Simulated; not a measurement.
## Where V_Ge puts its levels in the gap of ThGeO4 (I4_1/amd)

Aim: at which Fermi levels does V_Ge in ThGeO4 (I4_1/amd) change its charge? The model is a cell of 48 host atoms with 1 Ge taken out.

Main program and level: unnamed code; place-levels on PBEsol runs: charge-transition levels and formation energies with image-charge correction and potential alignment at the atomic sites.

**1. Set-up**

The cell holds 47 atoms: 8 Th, 7 Ge and 32 O. Its edges and angles: a = 9.748 Å, b = 9.748 Å, c = 10.235 Å, α = 58.3°, β = 58.3°, γ = 63.3°. It derives from ThGeO4 (space group I4_1/amd). Nearest the centre at fractional (0.500, 0.500, 0.500): O29 at 1.76 Å, O33 at 1.76 Å, O46 at 1.76 Å, O18 at 1.76 Å, Th2 at 3.27 Å, Th4 at 3.27 Å, O20 at 3.62 Å, O25 at 3.62 Å.

Known beforehand: the electronic dielectric constant, (3.93, 3.93, 4.27), and the static one, (14.55, 14.55, 13.71), from a response run on this crystal (DFPT, PBEsol) at that run's own cell.

The cell's shortest repeat is 9.7 Å.

**2. What was run first**

Levels follow from differences of total energies between charge states, each relaxed by itself.

Random displacements of about 0.05 Å break the site symmetry at the start, so that the relaxation can reach a distorted minimum if there is one. Forces are taken at the zone centre alone. The cell holds 4 electrons more than the neutral one, with a uniform background that keeps it neutral on the whole.

The sampling was tested on the host first: at the k-points planned (1x1x1 Gamma-centred) its energy lies 0.003 eV an atom from the dense-mesh value, under the bound of 0.02 eV set for this test; that bounds the host's error, not the defect's.

One state's input; the others differ in charge, spin, start and seed, and in occupations where the table says so.

Input file qm4.relax/input.yaml:

```yaml
crystal:
  lattice:
    - [0.0, 7.23753662, 6.53044721]
    - [7.23753662, 0.0, 6.53044721]
    - [7.23753662, 7.23753662, 0.0]
  atoms:
    - { symbol: Th, position: [0.0, 0.0, 0.5] }
    - { symbol: Th, position: [0.25, 0.25, 0.75] }
[... 1 atom line left out ...]
    - { symbol: Th, position: [0.75, 0.75, 0.25] }
[... 1 atom line left out ...]
    - { symbol: Th, position: [0.375, 0.875, 0.625] }
    - { symbol: Th, position: [0.625, 0.125, 0.875] }
[... 10 atom lines left out ...]
    - { symbol: O, position: [0.50179468, 0.31917169, 0.68082831] }
[... 1 atom line left out ...]
    - { symbol: O, position: [0.12679468, 0.44417169, 0.87320532] }
    - { symbol: O, position: [0.37679468, 0.69417169, 0.12320532] }
[... 1 atom line left out ...]
    - { symbol: O, position: [0.87679468, 0.19417169, 0.62320532] }
    - { symbol: O, position: [0.19417169, 0.87679468, 0.30582831] }
    - { symbol: O, position: [0.44417169, 0.12679468, 0.55582831] }
    - { symbol: O, position: [0.69417169, 0.37679468, 0.80582831] }
[... 2 atom lines left out ...]
    - { symbol: O, position: [0.31917169, 0.50179468, 0.49820532] }
[... 3 atom lines left out ...]
    - { symbol: O, position: [0.49820532, 0.68082831, 0.50179468] }
[... 2 atom lines left out ...]
    - { symbol: O, position: [0.12320532, 0.80582831, 0.69417169] }
[... 1 atom line left out ...]
    - { symbol: O, position: [0.62320532, 0.30582831, 0.19417169] }
    - { symbol: O, position: [0.87320532, 0.55582831, 0.44417169] }
[... 1 atom line left out ...]
    - { symbol: O, position: [0.30582831, 0.62320532, 0.87679468] }
    - { symbol: O, position: [0.55582831, 0.87320532, 0.12679468] }
    - { symbol: O, position: [0.80582831, 0.12320532, 0.37679468] }
[... 2 atom lines left out ...]
    - { symbol: O, position: [0.68082831, 0.49820532, 0.31917169] }
    - { symbol: O, position: [0.93082831, 0.74820532, 0.56917169] }
  host:
    repeats: [1, 1, 1]
    atoms:
      - { symbol: Th, position: [0.0, 0.0, 0.5] }
      - { symbol: Th, position: [0.25, 0.25, 0.75] }
      # ... 46 more atoms of the perfect host
total_charge: -4
basis:
  ecutwfc: 420
  xc_grid: 2
hamiltonian:
  xc: pbesol
kpoints:
  mp_grid: { grid: [1, 1, 1] }
scf:
  occupations: { method: fixed }
  max_iter: 60
output:
  forces: true
  charged_corrections:
    epsilon: [3.93, 3.93, 4.27]
    static_epsilon: [14.55, 14.55, 13.71]
    defect_position: [0.5, 0.5, 0.5]
relax:
  f_tol: 0.02
  max_steps: 80
  random_displacement: { amplitude: 0.05, seed: 1964 }
checkpoint:
  write: "../qm4.relax.run"
  compress: false
  write_wavefunctions: true
  write_every: 100000
```

The run is started by

```console
> dft run input.yaml --threads 4 --pin off --max-ram 7536MiB --backend cpu --events-out ev --progress --plain --runs-dir out
```

Defect states can disperse in a cell of this size, so the energy is taken again at a 2×2×2 shifted mesh, on the relaxed structure.

The run of this state that the levels use, under PBEsol:

Input file qm4.point/input.yaml:

```yaml
crystal:
  checkpoint: "../qm4.relax.run"
  host: checkpoint
total_charge: -4
basis:
  ecutwfc: 420
  xc_grid: 2
hamiltonian:
  xc: pbesol
kpoints:
  mp_grid: { grid: [2, 2, 2], shift: [0.5, 0.5, 0.5] }
scf:
  occupations: { method: fermi_dirac, width: 0.01 }
  max_iter: 60
output:
  forces: true
  eigenvalues: true
  charged_corrections:
    epsilon: [3.93, 3.93, 4.27]
    static_epsilon: [14.55, 14.55, 13.71]
    defect_position: [0.5, 0.5, 0.5]
  eigenstates: { localisation: true }
  populations: true
checkpoint:
  read: "../qm4.relax.run"
  write: "../qm4.point.run"
  compress: false
  write_wavefunctions: false
  write_every: 100000
```

Relaxations under PBEsol at the zone centre alone; times on 4 threads of Arm Neoverse V1, shared host:

| charge | moment (μB) | occupations | outcome | steps | largest displacement against the far atoms (Å) | time |
| --- | --- | --- | --- | --- | --- | --- |
| −4 | 0 | fixed | converged | 5 | 0.30 | 25 s |
| −3 | 1 | fixed | converged | 8 | 0.26 | 2.2 min |
| −2 | 0 | fixed | not converged | - | - | 17 s |
| −2 | 0 | fermi-dirac | converged | 6 | 0.22 | 54 s |
| −2 | 2 | fixed | converged | 7 | 0.21 | 81 s |
| −1 | 1 | fixed | converged | 9 | 0.21 | 2.6 min |
| −1 | 3 | fixed | converged | 7 | 0.16 | 86 s |
| 0 | 0 | fixed | not converged | - | - | 16 s |
| 0 | 0 | fermi-dirac | converged | 6 | 0.17 | 40 s |
| 0 | 2 | fixed | converged | 12 | 0.20 | 5.4 min |

Single points under PBEsol at a 2×2×2 shifted mesh; times on 4 threads of Arm Neoverse V1, shared host:

| charge | moment (μB) | occupations | outcome | time |
| --- | --- | --- | --- | --- |
| −4 | 0 | fermi-dirac | converged | 55 s |
| −3 | 1 | fermi-dirac | converged | 3 min |
| −2 | 0 | fermi-dirac | converged | 87 s |
| −2 | 2 | fermi-dirac | converged | 2.3 min |
| −1 | 1 | fermi-dirac | converged | 2.9 min |
| −1 | 3 | fermi-dirac | converged | 2.4 min |
| 0 | 0 | fermi-dirac | converged | 63 s |
| 0 | 2 | fermi-dirac | converged | 28 min |

Distances (Å) from the ideal centre to the nearest atoms after relaxation with PBEsol:

| charge | moment (μB) | 1. | 2. | 3. | 4. | 5. | 6. |
| --- | --- | --- | --- | --- | --- | --- | --- |
| −4 | 0 | O 2.05 | O 2.05 | O 2.06 | O 2.06 | Th 3.05 | Th 3.05 |
| −3 | 1 | O 2.01 | O 2.01 | O 2.01 | O 2.01 | Th 3.11 | Th 3.11 |
| −2 | 0 | O 1.97 | O 1.97 | O 1.97 | O 1.98 | Th 3.14 | Th 3.14 |
| −2 | 2 | O 1.95 | O 1.95 | O 1.95 | O 1.96 | Th 3.16 | Th 3.17 |
| −1 | 1 | O 1.93 | O 1.93 | O 1.94 | O 1.94 | Th 3.17 | Th 3.21 |
| −1 | 3 | O 1.89 | O 1.89 | O 1.90 | O 1.90 | Th 3.19 | Th 3.20 |
| 0 | 0 | O 1.91 | O 1.92 | O 1.92 | O 1.92 | Th 3.19 | Th 3.19 |
| 0 | 2 | O 1.89 | O 1.90 | O 1.90 | O 1.91 | Th 3.18 | Th 3.23 |

**3. place-levels, PBEsol**

A charged cell interacts with its images and the background, and its potential has another zero than the host's. place-levels removes the first by a point-charge model, screened by the static dielectric constant since the ions have relaxed around the charge, and the second by comparing potentials at atoms far from the defect.

The host is a run of the defect-free crystal in the same cutoffs, grids and k-points, so that basis and sampling errors cancel in part in the differences. Its band edges come from a run of the primitive cell that searches the zone for them. Chemical potentials are energies per atom of Ge (diamond), run with the same functional and cutoff.

Input file levels.point.yaml:

```yaml
host:
  run: host.point.run
  levels_from: { run: edges.point.run }
states: [qm4.point.run, qm3_M1.point.run, qm2.point.run, qm2_M2.point.run, qm1_M1.point.run, qm1_M3.point.run, q0.point.run, q0_M2.point.run]
geometry_from:
  qm4.point.run: qm4.relax.run
  qm3_M1.point.run: qm3_M1.relax.run
  qm2.point.run: qm2.relax_smeared.run
  qm2_M2.point.run: qm2_M2.relax.run
  qm1_M1.point.run: qm1_M1.relax.run
  qm1_M3.point.run: qm1_M3.relax.run
  q0.point.run: q0.relax_smeared.run
  q0_M2.point.run: q0_M2.relax.run
  host.point.run: host.relax.run
chemical_potentials:
  Ge:
    energy: -4253.496485
    dataset: <sha256 of the dataset>
epsilon: [3.93, 3.93, 4.27]
static_epsilon: [14.55, 14.55, 13.71]
vertical:
  - { from: qm4.point.run, to: qm4.point_neutral.run }
  - { from: qm3_M1.point.run, to: qm3_M1.point_neutral.run }
  - { from: qm2.point.run, to: qm2.point_neutral.run }
  - { from: qm2_M2.point.run, to: qm2_M2.point_neutral.run }
  - { from: qm1_M1.point.run, to: qm1_M1.point_neutral.run }
  - { from: qm1_M3.point.run, to: qm1_M3.point_neutral.run }
```

The run is started by

```console
> dft place-levels levels.point.yaml -- --threads 4 --pin off --max-ram 7536MiB
```

Numbers of over 12 decimals in the logs are rounded to 6 here.

The log of the run:

```text
[... repeated set-up lines and file paths are left out, and long positions are rounded to six places ...]
(0/-1) 0.067 eV above the valence edge, 3.832 eV under the conduction edge
(-1/-2) 0.478 eV above the valence edge, 3.421 eV under the conduction edge
(-2/-3) 0.939 eV above the valence edge, 2.960 eV under the conduction edge
(-3/-4) 1.026 eV above the valence edge, 2.873 eV under the conduction edge
formation energy of charge 0: +12.291 eV with the Fermi level at the valence edge
formation energy of charge -1: +12.358 eV with the Fermi level at the valence edge
formation energy of charge -2: +12.836 eV with the Fermi level at the valence edge
formation energy of charge -3: +13.775 eV with the Fermi level at the valence edge
formation energy of charge -4: +14.801 eV with the Fermi level at the valence edge
vertical -4 to 0: no energy, since no alignment is typed
  the change from vertical[0].from (qm4.point.run) to vertical[0].to (qm4.point_neutral.run): by its potential at epsilon [3.93, 3.93, 4.27] it stands at 0.500 0.500 0.501, with an rms radius of about 5.8 Å (3.3 3.3 3.3 Å across the planes of the cell's [...]
vertical -3 to 0: no energy, since no alignment is typed
  the change from vertical[1].from (qm3_M1.point.run) to vertical[1].to (qm3_M1.point_neutral.run): by its potential at epsilon [3.93, 3.93, 4.27] it stands at 0.503 0.500 0.497, with an rms radius of about 6.0 Å (3.4 3.4 3.5 Å across the planes of the cell's [...]
vertical -2 to 0: no energy, since no alignment is typed
  the change from vertical[2].from (qm2.point.run) to vertical[2].to (qm2.point_neutral.run): by its potential at epsilon [3.93, 3.93, 4.27] it stands at 0.503 0.497 0.499, with an rms radius of about 5.7 Å (3.3 3.3 3.3 Å across the planes of the cell's [...]
vertical -2 to 0: no energy, since no alignment is typed
  the change from vertical[3].from (qm2_M2.point.run) to vertical[3].to (qm2_M2.point_neutral.run): by its potential at epsilon [3.93, 3.93, 4.27] it is spread over the cell along a vector, with an rms radius of about 6.6 Å (3.8 3.8 3.9 Å across the planes of [...]
vertical -1 to 0: no energy, since no alignment is typed
  the change from vertical[4].from (qm1_M1.point.run) to vertical[4].to (qm1_M1.point_neutral.run): by its potential at epsilon [3.93, 3.93, 4.27] it stands at 0.132 0.121 0.877, with an rms radius of about 4.5 Å (2.6 2.6 2.6 Å across the planes of the cell's [...]
vertical -1 to 0: no energy, since no alignment is typed
  the change from vertical[5].from (qm1_M3.point.run) to vertical[5].to (qm1_M3.point_neutral.run): by its potential at epsilon [3.93, 3.93, 4.27] it stands at 0.010 0.998 0.995, with an rms radius of about 4.3 Å (2.5 2.5 2.5 Å across the planes of the cell's [...]
  edges by pbesol of host.levels_from (edges.point.run), its mesh sampled to repeats of 36.42 Å (the valence edge +0.136 eV and the conduction edge -0.266 eV from those of the host's own run), gap 3.899 eV; the host is sampled to repeats of 19.50 Å
  the defect's cells are sampled to repeats of 19.50 Å, like sampling
  charge 0: +0.000 eV for its dipole among its images, +0.000 omitted
  states[7] (q0_M2.point.run): levels filled in part (TS 0.003 eV): its energy is of no whole electron's
  charge -1: -152204.5675 eV with its correction of +0.613 eV, at epsilon [14.55, 14.55, 13.71], aligned at sites: -0.4472 eV, mean over 9 atomic sites at or beyond 4.87 Å from the defect at [0.5000, 0.5000, 0.5000], with +0.000000 for the charge's moments [...]
  states[5] (qm1_M3.point.run): levels filled in part (TS 0.001 eV): its energy is of no whole electron's
  charge -2: -152196.3720 eV with its correction of +1.344 eV, at epsilon [14.55, 14.55, 13.71], aligned at sites: -0.3413 eV, mean over 9 atomic sites at or beyond 4.87 Å from the defect at [0.5000, 0.5000, 0.5000], with +0.000000 for the charge's moments [...]
  charge -3: -152187.7156 eV with its correction of +2.163 eV, at epsilon [14.55, 14.55, 13.71], aligned at sites: -0.2246 eV, mean over 9 atomic sites at or beyond 4.87 Å from the defect at [0.5000, 0.5000, 0.5000], with +0.000000 for the charge's moments [...]
  states[1] (qm3_M1.point.run): levels filled in part (TS 0.010 eV): its energy is of no whole electron's
  charge -4: -152178.9719 eV with its correction of +2.995 eV, at epsilon [14.55, 14.55, 13.71], aligned at sites: -0.0871 eV, mean over 9 atomic sites at or beyond 4.87 Å from the defect at [0.5000, 0.5000, 0.5000], with +0.000000 for the charge's moments [...]
  charge 0: states[6] (q0.point.run) stands 0.192 eV higher, with a moment of 0.00 μB against 2.00
  states[6] (q0.point.run): levels filled in part (TS 0.001 eV): its energy is of no whole electron's
  charge -1: states[4] (qm1_M1.point.run) stands 0.141 eV higher, with a moment of 1.00 μB against 3.00
  states[4] (qm1_M1.point.run): levels filled in part (TS 0.007 eV): its energy is of no whole electron's
  charge -2: states[2] (qm2.point.run) stands 0.347 eV higher, with a moment of 0.00 μB against 2.00
  states[2] (qm2.point.run): levels filled in part (TS 0.022 eV): its energy is of no whole electron's
  of states[7] (q0_M2.point.run): its alignment with the host at atomic sites is doubtful: the cell is too small to show whether the defect's potential has decayed: take a larger one; stability_check_not_made
  of states[5] (qm1_M3.point.run): it parts from the run at its places by a charge that spreads by about 2.5 Å along one vector (1.4 Å or more is wide), by its potential at epsilon [3.93, 3.93, 4.27], taken for that of held ions (one typed too small widens [...]
  of states[3] (qm2_M2.point.run): it parts from the run at its places by a charge that spreads by about 3.9 Å along one vector (1.4 Å or more is wide), by its potential at epsilon [3.93, 3.93, 4.27], taken for that of held ions (one typed too small widens [...]
  of states[1] (qm3_M1.point.run): it parts from the run at its places by a charge that spreads by about 3.5 Å along one vector (1.4 Å or more is wide), by its potential at epsilon [3.93, 3.93, 4.27], taken for that of held ions (one typed too small widens [...]
  of states[0] (qm4.point.run): it parts from the run at its places by a charge that spreads by about 3.3 Å along one vector (1.4 Å or more is wide), by its potential at epsilon [3.93, 3.93, 4.27], taken for that of held ions (one typed too small widens it), [...]
  of states[6] (q0.point.run): its alignment with the host at atomic sites is doubtful: the cell is too small to show whether the defect's potential has decayed: take a larger one
  of states[4] (qm1_M1.point.run): it parts from the run at its places by a charge that spreads by about 2.6 Å along one vector (1.4 Å or more is wide), by its potential at epsilon [3.93, 3.93, 4.27], taken for that of held ions (one typed too small widens [...]
  of states[2] (qm2.point.run): it parts from the run at its places by a charge that spreads by about 3.3 Å along one vector (1.4 Å or more is wide), by its potential at epsilon [3.93, 3.93, 4.27], taken for that of held ions (one typed too small widens it), [...]
  of vertical[0].from (qm4.point.run): it parts from the run at its places by a charge that spreads by about 3.3 Å along one vector (1.4 Å or more is wide), by its potential at epsilon [3.93, 3.93, 4.27], taken for that of held ions (one typed too small [...]
  vertical[0].to (qm4.point_neutral.run): levels filled in part (TS 0.008 eV): its energy is of no whole electron's
  vertical[1].from (qm3_M1.point.run): levels filled in part (TS 0.010 eV): its energy is of no whole electron's
  of vertical[1].from (qm3_M1.point.run): it parts from the run at its places by a charge that spreads by about 3.5 Å along one vector (1.4 Å or more is wide), by its potential at epsilon [3.93, 3.93, 4.27], taken for that of held ions (one typed too small [...]
  vertical[1].to (qm3_M1.point_neutral.run): levels filled in part (TS 0.005 eV): its energy is of no whole electron's
  vertical[2].from (qm2.point.run): levels filled in part (TS 0.022 eV): its energy is of no whole electron's
  of vertical[2].from (qm2.point.run): it parts from the run at its places by a charge that spreads by about 3.3 Å along one vector (1.4 Å or more is wide), by its potential at epsilon [3.93, 3.93, 4.27], taken for that of held ions (one typed too small [...]
  vertical[2].to (qm2.point_neutral.run): levels filled in part (TS 0.002 eV): its energy is of no whole electron's
  of vertical[3].from (qm2_M2.point.run): it parts from the run at its places by a charge that spreads by about 3.9 Å along one vector (1.4 Å or more is wide), by its potential at epsilon [3.93, 3.93, 4.27], taken for that of held ions (one typed too small [...]
  vertical[3].to (qm2_M2.point_neutral.run): levels filled in part (TS 0.003 eV): its energy is of no whole electron's
  vertical[4].from (qm1_M1.point.run): levels filled in part (TS 0.007 eV): its energy is of no whole electron's
  of vertical[4].from (qm1_M1.point.run): it parts from the run at its places by a charge that spreads by about 2.6 Å along one vector (1.4 Å or more is wide), by its potential at epsilon [3.93, 3.93, 4.27], taken for that of held ions (one typed too small [...]
  vertical[4].to (qm1_M1.point_neutral.run): levels filled in part (TS 0.006 eV): its energy is of no whole electron's
  vertical[5].from (qm1_M3.point.run): levels filled in part (TS 0.001 eV): its energy is of no whole electron's
  of vertical[5].from (qm1_M3.point.run): it parts from the run at its places by a charge that spreads by about 2.5 Å along one vector (1.4 Å or more is wide), by its potential at epsilon [3.93, 3.93, 4.27], taken for that of held ions (one typed too small [...]
  vertical[5].to (qm1_M3.point_neutral.run): levels filled in part (TS 0.013 eV): its energy is of no whole electron's
```

Wall time 0.88 s (4 threads of Arm Neoverse V1, shared host).

Under PBEsol the gap is 3.90 eV, (0/−1) 0.07, (−1/−2) 0.48, (−2/−3) 0.94, (−3/−4) 1.03 eV.

(Continued in part 2 of 2.)

[Logs are printed without paths, hosts, clocks, repeated set-up lines and the standing remarks that a program may print on its own settings, such as how far it seeks lower states.]

[Hosts, paths, dates, database ids (printed as entryN), source tags and the programs' standing remarks are cut or masked in the printed files.]

[Where a table of states has a column of steps, it counts the stored structures, which are thinned; the runs took as many ionic steps or more.]

[A defect's name tells the site on which it was built; relaxed atoms can leave that site.]

[For some hosts the program warned that the k-mesh of the response run may be too coarse for force constants and the static dielectric constant; such warnings are not shown here.]
